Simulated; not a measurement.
**Where Se_H puts its levels in the gap of BeH2 (Ibam)**

Charge states of Se_H in BeH2 (Ibam), set against the band edges. Model: a cell of 72 host atoms with 1 H taken out and 1 Se put in.

Program: an electronic-structure code. Level of theory: place-levels on PBEsol runs: charge-transition levels and formation energies with image-charge correction and potential alignment at the atomic sites. Results are calculated unless marked as measured.

## 1. Starting point

The cell holds 72 atoms: 24 Be, 47 H and 1 Se. Its edges and angles: a = 11.555 Å, b = 8.530 Å, c = 9.625 Å, α = 78.8°, β = 46.4°, γ = 54.8°. It derives from BeH2 (space group Ibam). Nearest the centre at fractional (0.539, 0.461, 0.280): Se55 at 0.00 Å, Be23 at 1.44 Å, Be14 at 1.44 Å, H70 at 2.33 Å, H66 at 2.33 Å, H43 at 2.34 Å, H41 at 2.34 Å, H35 at 2.38 Å.

Known beforehand: the electronic dielectric constant, (3.63, 3.74, 3.59), and the static one, (4.37, 5.16, 5.26), from a response run on this crystal (DFPT, PBEsol) at that run's own cell.

The cell's shortest repeat is 8.0 Å.

## 2. What was run first

A transition level is the Fermi level at which two charge states cost the same, so each charge needs its own total energy, at its own relaxed structure.

Random displacements of about 0.05 Å break the site symmetry at the start, so that the relaxation can reach a distorted minimum if there is one. Forces are taken at one point at (¼, ¼, ¼). The cell holds 1 electron more than the neutral one, with a uniform background that keeps it neutral on the whole.

The sampling was tested on the host first: at the k-points planned (1x1x1 shifted 0.25 0.25 0.25) its energy lies 0.000 eV an atom from the dense-mesh value, under the bound of 0.02 eV set for this test; that bounds the host's error, not the defect's.

One of the inputs; charge, spin and start change from state to state.

qm1.relax/input.yaml reads:

```yaml
crystal:
  lattice:
    - [0.0, 8.75735955, 7.53777216]
    - [3.99332615, 0.0, 7.53777216]
    - [3.99332615, 8.75735955, 0.0]
  atoms:
    - { symbol: Be, position: [0.125, 0.625, 0.375] }
    - { symbol: Be, position: [0.375, 0.875, 0.625] }
[... 1 atom line left out ...]
    - { symbol: Be, position: [0.875, 0.375, 0.125] }
[... 1 atom line left out ...]
    - { symbol: Be, position: [0.375, 0.875, 0.125] }
    - { symbol: Be, position: [0.625, 0.125, 0.375] }
[... 4 atom lines left out ...]
    - { symbol: Be, position: [0.77468412, 0.22531588, 0.39340939] }
[... 1 atom line left out ...]
    - { symbol: Be, position: [0.39340939, 0.60659061, 0.27468412] }
[... 6 atom lines left out ...]
    - { symbol: Be, position: [0.22531588, 0.77468412, 0.60659061] }
[... 1 atom line left out ...]
    - { symbol: Be, position: [0.72531588, 0.27468412, 0.10659061] }
[... 2 atom lines left out ...]
    - { symbol: H, position: [0.41190418, 0.24209117, 0.49854513] }
[... 5 atom lines left out ...]
    - { symbol: H, position: [0.75790883, 0.58809582, 0.15254049] }
    - { symbol: H, position: [0.24854513, 0.59745951, 0.66190418] }
[... 1 atom line left out ...]
    - { symbol: H, position: [0.74854513, 0.09745951, 0.16190418] }
[... 3 atom lines left out ...]
    - { symbol: H, position: [0.59745951, 0.24854513, 0.49209117] }
[... 1 atom line left out ...]
    - { symbol: H, position: [0.21958051, 0.78041949, 0.46069034] }
[... 1 atom line left out ...]
    - { symbol: H, position: [0.71958051, 0.28041949, 0.96069034] }
[... 11 atom lines left out ...]
    - { symbol: Se, position: [0.53930966, 0.46069034, 0.28041949] }
[... 2 atom lines left out ...]
    - { symbol: H, position: [0.40254049, 0.75145487, 0.50790883] }
[... 1 atom line left out ...]
    - { symbol: H, position: [0.90254049, 0.25145487, 0.00790883] }
[... 3 atom lines left out ...]
    - { symbol: H, position: [0.75145487, 0.40254049, 0.33809582] }
[... 1 atom line left out ...]
    - { symbol: H, position: [0.49209117, 0.66190418, 0.09745951] }
[... 3 atom lines left out ...]
    - { symbol: H, position: [0.33809582, 0.50790883, 0.25145487] }
[... 1 atom line left out ...]
    - { symbol: H, position: [0.83809582, 0.00790883, 0.75145487] }
  host:
    repeats: [1, 1, 1]
    atoms:
      - { symbol: Be, position: [0.125, 0.625, 0.375] }
      - { symbol: Be, position: [0.375, 0.875, 0.625] }
      # ... 70 more atoms of the perfect host
total_charge: -1
basis:
  ecutwfc: 420
  xc_grid: 2
hamiltonian:
  xc: pbesol
kpoints:
  mp_grid: { grid: [1, 1, 1], shift: [0.25, 0.25, 0.25] }
scf:
  occupations: { method: fixed }
  max_iter: 100
output:
  forces: true
  charged_corrections:
    epsilon: [3.63, 3.74, 3.59]
    static_epsilon: [4.37, 5.16, 5.26]
    defect_position: [0.53931, 0.46069, 0.280419]
relax:
  f_tol: 0.02
  max_steps: 80
  random_displacement: { amplitude: 0.05, seed: 5355 }
checkpoint:
  write: "../qm1.relax.run"
  compress: false
  write_wavefunctions: true
  write_every: 100000
```

Run with:

```
$ dft run input.yaml --threads 4 --pin off --max-ram 7536MiB --backend cpu --events-out ev --progress --plain --runs-dir out
```

Defect states can disperse in a cell of this size, so the energy is taken again at a 2×2×2 shifted mesh, on the relaxed structure.

The run of this state that the levels use, under PBEsol:

qm1.point/input.yaml reads:

```yaml
crystal:
  checkpoint: "../qm1.relax.run"
  host: checkpoint
total_charge: -1
basis:
  ecutwfc: 420
  xc_grid: 2
hamiltonian:
  xc: pbesol
kpoints:
  mp_grid: { grid: [2, 2, 2], shift: [0.5, 0.5, 0.5] }
scf:
  occupations: { method: fermi_dirac, width: 0.01 }
  max_iter: 100
output:
  forces: true
  eigenvalues: true
  charged_corrections:
    epsilon: [3.63, 3.74, 3.59]
    static_epsilon: [4.37, 5.16, 5.26]
    defect_position: [0.53931, 0.46069, 0.280419]
  eigenstates: { localisation: true }
  populations: true
  band_densities: [{ bands: [v1, v1] }, { bands: [c1, c1] }]
  write_density: true
  write_potential: true
  volumetric_format: npy
  elf: true
checkpoint:
  read: "../qm1.relax.run"
  write: "../qm1.point.run"
  compress: false
  write_wavefunctions: false
  write_every: 100000
```

Relaxations under PBEsol at one point at (¼, ¼, ¼); times on 4 threads of Arm Neoverse N1, shared host:

| charge | moment (μB) | occupations | outcome | steps | largest displacement against the far atoms (Å) | time |
| --- | --- | --- | --- | --- | --- | --- |
| −1 | 0 | fixed | converged | 10 | 0.59 | 47 s |
| 0 | 1 | fixed | converged | 15 | 0.63 | 2.5 min |
| +1 | 0 | fixed | converged | 32 | 1.93 | 2.3 min |

Single points under PBEsol at a 2×2×2 shifted mesh; times on 4 threads of Arm Neoverse N1, shared host:

| charge | moment (μB) | occupations | outcome | time |
| --- | --- | --- | --- | --- |
| −1 | 0 | fermi-dirac | converged | 36 s |
| 0 | 1 | fermi-dirac | converged | 67 s |
| +1 | 0 | fermi-dirac | converged | 28 s |

Distances (Å) from Se55 to the nearest atoms after relaxation with PBEsol:

| charge | moment (μB) | 1. | 2. | 3. | 4. | 5. | 6. |
| --- | --- | --- | --- | --- | --- | --- | --- |
| −1 | 0 | Be 2.09 | Be 2.13 | Be 2.40 | Be 2.41 | Be 2.46 | H 2.51 |
| 0 | 1 | Be 2.12 | Be 2.15 | H 2.39 | H 2.46 | Be 2.51 | Be 2.52 |
| +1 | 0 | H 1.49 | Be 2.20 | Be 2.27 | Be 2.31 | H 2.57 | H 2.70 |

## 3. Placing the levels, PBEsol

A charged cell interacts with its images and the background, and its potential has another zero than the host's. place-levels removes the first by a point-charge model, screened by the static dielectric constant since the ions have relaxed around the charge, and the second by comparing potentials at atoms far from the defect.

The host is a run of the defect-free crystal in the same cutoffs, grids and k-points, so that basis and sampling errors cancel in part in the differences. Its band edges come from a run of the primitive cell that searches the zone for them. Chemical potentials are energies per atom of H (H2 molecule) and Se (trigonal (grey) selenium), run with the same functional and cutoff.

levels.point.yaml reads:

```yaml
host:
  run: host.point.run
  levels_from: { run: edges.point.run }
states: [qm1.point.run, q0_M1.point.run, qp1.point.run]
geometry_from:
  qm1.point.run: qm1.relax.run
  q0_M1.point.run: q0_M1.relax.run
  qp1.point.run: qp1.relax.run
  host.point.run: host.relax.run
chemical_potentials:
  H:
    energy: -15.609288
    dataset: "<sha256 of the dataset>"
  Se:
    energy: -5424.207155
    dataset: <sha256 of the dataset>
epsilon: [3.63, 3.74, 3.59]
static_epsilon: [4.37, 5.16, 5.26]
vertical:
  - { from: qm1.point.run, to: qm1.point_neutral.run }
  - { from: qp1.point.run, to: qp1.point_neutral.run }
```

Run with:

```
$ dft place-levels levels.point.yaml -- --threads 4 --pin off --max-ram 7536MiB
```

Numbers of over 12 decimals in the logs are rounded to 6 here.

What it wrote:

```text
[... repeated set-up lines and file paths are left out, and long positions are rounded to six places ...]
(+1/0) 3.320 eV above the valence edge, 1.507 eV under the conduction edge; not on the lower envelope
(0/-1) 2.461 eV above the valence edge, 2.366 eV under the conduction edge; not on the lower envelope
(+1/-1) 2.891 eV above the valence edge, 1.937 eV under the conduction edge: charges between them are lowest nowhere
formation energy of charge +1: -1.091 eV with the Fermi level at the valence edge
formation energy of charge 0: +2.229 eV with the Fermi level at the valence edge
formation energy of charge -1: +4.690 eV with the Fermi level at the valence edge
vertical -1 to 0: no energy, since no alignment is typed
  the change from vertical[0].from (qm1.point.run) to vertical[0].to (qm1.point_neutral.run): by its potential at epsilon [3.63, 3.74, 3.59] it stands at 0.585 0.423 0.311, with an rms radius of about 2.3 Å (1.4 1.4 1.1 Å across the planes of the cell's [...]
vertical +1 to 0: no energy, since no alignment is typed
  the change from vertical[1].from (qp1.point.run) to vertical[1].to (qp1.point_neutral.run): by its potential at epsilon [3.63, 3.74, 3.59] it stands at 0.349 0.998 0.530, with an rms radius of about 2.6 Å (1.3 1.7 1.6 Å across the planes of the cell's [...]
  edges by pbesol of host.levels_from (edges.point.run), its mesh sampled to repeats of 31.95 Å (the valence edge +0.207 eV and the conduction edge -0.520 eV from those of the host's own run), gap 4.827 eV; the host is sampled to repeats of 17.06 Å
  the defect's cells are sampled to repeats of 17.06 Å, like sampling
  charge +1: -8330.9163 eV with its correction of +0.888 eV, at epsilon [4.37, 5.16, 5.26], aligned at sites: +0.3690 eV, mean over 11 atomic sites at or beyond 3.99 Å from the defect at [0.5393, 0.4607, 0.2804], with -0.097001 for the charge's moments and [...]
  charge 0: +0.000 eV for its dipole among its images, +0.133 omitted
  charge -1: -8326.9850 eV with its correction of -0.176 eV, at epsilon [4.37, 5.16, 5.26], aligned at sites: +0.6952 eV, mean over 11 atomic sites at or beyond 3.99 Å from the defect at [0.5393, 0.4607, 0.2804], with +0.056864 for the charge's moments and [...]
  of states[2] (qp1.point.run): it parts from the run at its places by a charge that spreads by about 1.7 Å along one vector (1.1 Å or more is wide), by its potential at epsilon [3.63, 3.74, 3.59], taken for that of held ions (one typed too small widens it), [...]
  of states[1] (q0_M1.point.run): the far atoms show a dipole or second moment of the defect's charge, for which the correction takes or leaves out 0.133 eV: further moments aren't read, and the relaxed atoms' own pattern can pass for one, so compare a larger [...]
  of states[0] (qm1.point.run): it parts from the run at its places by a charge that spreads by about 1.4 Å along one vector (1.1 Å or more is wide), by its potential at epsilon [3.63, 3.74, 3.59], taken for that of held ions (one typed too small widens it), [...]
  of vertical[0].from (qm1.point.run): its sublattices stand up to 0.0662 Å off the host's, which by the two runs' forces adds about +0.01 eV to its energy against the host's, and moves the band edges: relax the crystal first, and build the cells on it; [...]
  of vertical[1].from (qp1.point.run): its sublattices stand up to 0.2304 Å off the host's, which by the two runs' forces adds about +0.03 eV to its energy against the host's, and moves the band edges: relax the crystal first, and build the cells on it; [...]
```

Elapsed: 0.6 s, on 4 threads of Arm Neoverse N1, shared host.

Under PBEsol the gap is 4.83 eV, (+1/0) 3.32, (0/−1) 2.46 eV; the steps are inverted, so the lowest state changes at (+1/−1) 2.89 eV.

Levels between the charges placed, in eV above the valence top:

|  | gap (eV) | (+1/0) | (0/−1) |
| --- | --- | --- | --- |
| PBEsol | 4.83 | 3.32 | 2.46 |

Corrections by state:

| charge | moment (μB) | image terms and alignment (eV) | band filling (eV) | ε used | over the lowest of its charge, as the program ranks them, band filling apart (eV) |
| --- | --- | --- | --- | --- | --- |
| +1 | 0.0 | 0.888 | - | principal values (4.37, 5.16, 5.26) | 0.000 |
| 0 | 1.0 | 0.000 | - | - | 0.000 |
| −1 | 0.0 | -0.176 | - | principal values (4.37, 5.16, 5.26) | 0.000 |

The charged structures listed were also run neutral, and place-levels reads from each pair, by the potential or the spins, how wide the charge is by which they differ; that can be the carrier of either run.

| charge | rms radius (Å) | spread where it is widest against the cell (Å) | wide from (Å) | reading |
| --- | --- | --- | --- | --- |
| +1 | 2.6 | 1.69 | 1.13 | wide |
| −1 | 2.3 | 1.41 | 1.13 | wide |

The neutral runs of these pairs need not share the spin of the lowest neutral state, and very wide values only mean spread over the cell.

From the program's caveats on the states, each cut to its opening words:

- charge +1: it parts from the run at its places by a charge that spreads by about 1.7 Å along one vector (1.1 Å or more is wide), by its potential at epsilon [3.63, 3.74, [...]
- charge +1: the far atoms show a dipole or second moment of the defect's charge, for which the correction takes or leaves out 0.158 eV: further moments aren't read, and [...]
- charge +1: its sublattices stand up to 0.2304 Å off the host's, which by the two runs' forces adds about +0.03 eV to its energy against the host's, and moves the band [...]
- charge 0 (1 μB): the far atoms show a dipole or second moment of the defect's charge, for which the correction takes or leaves out 0.133 eV: further moments aren't read, and [...]
- charge 0 (1 μB): its sublattices stand up to 0.0762 Å off the host's, which by the two runs' forces adds about +0.01 eV to its energy against the host's, and moves the band [...]
- charge −1: it parts from the run at its places by a charge that spreads by about 1.4 Å along one vector (1.1 Å or more is wide), by its potential at epsilon [3.63, 3.74, [...]
- charge −1: its alignment with the host at atomic sites is doubtful: the mean over the far sites moves by -0.1682 eV from their farther parts to their nearer, more than [...]
- charge −1: the far atoms show a dipole or second moment of the defect's charge, for which the correction takes or leaves out 0.749 eV: further moments aren't read, and [...]
- charge −1: its sublattices stand up to 0.0662 Å off the host's, which by the two runs' forces adds about +0.01 eV to its energy against the host's, and moves the band [...]

The host's formation energy from the elements is -0.062 eV per atom; it sets how far the chemical potentials can move.

Limit set by the element alone; other compounds of these elements are not counted. Chemical potentials from the elements' reference states: Be 0.00 eV, H -0.09 eV, Se 0.00 eV. Formation energies (Be-rich), with the Fermi level at the valence top and at the conduction bottom (gap 4.83 eV):

| charge | at valence top (eV) | at conduction bottom (eV) | correction included (eV) |
| --- | --- | --- | --- |
| +1 | -1.18 | 3.64 | 0.89 |
| 0 | 2.14 | 2.14 | 0.00 |
| −1 | 4.60 | -0.23 | -0.18 |

(Fermi level (eV), lowest formation energy (eV)): (0.00, -1.18), (0.44, -0.75), (0.88, -0.31), (1.32, 0.13), (1.75, 0.57), (2.19, 1.01), (2.63, 1.45), (3.07, 1.52), (3.51, 1.09), (3.95, 0.65), (4.39, 0.21), (4.83, -0.23)

Limit set by the element alone; other compounds of these elements are not counted. Chemical potentials from the elements' reference states: H 0.00 eV, Be -0.19 eV, Se 0.00 eV. Formation energies (H-rich), with the Fermi level at the valence top and at the conduction bottom (gap 4.83 eV):

| charge | at valence top (eV) | at conduction bottom (eV) | correction included (eV) |
| --- | --- | --- | --- |
| +1 | -1.09 | 3.74 | 0.89 |
| 0 | 2.23 | 2.23 | 0.00 |
| −1 | 4.69 | -0.14 | -0.18 |

(Fermi level (eV), lowest formation energy (eV)): (0.00, -1.09), (0.44, -0.65), (0.88, -0.21), (1.32, 0.22), (1.75, 0.66), (2.19, 1.10), (2.63, 1.54), (3.07, 1.62), (3.51, 1.18), (3.95, 0.74), (4.39, 0.30), (4.83, -0.14)

(Continued in part 2 of 2.)

[Logs are printed without paths, hosts, clocks, repeated set-up lines and the standing remarks that a program may print on its own settings, such as how far it seeks lower states.]

[Hosts, paths, dates, database ids (printed as entryN), source tags and the programs' standing remarks are cut or masked in the printed files.]

[Where a table of states has a column of steps, it counts the stored structures, which are thinned; the runs took as many ionic steps or more.]

[A defect's name tells the site on which it was built; relaxed atoms can leave that site.]

[For some hosts the program warned that the k-mesh of the response run may be too coarse for force constants and the static dielectric constant; such warnings are not shown here.]
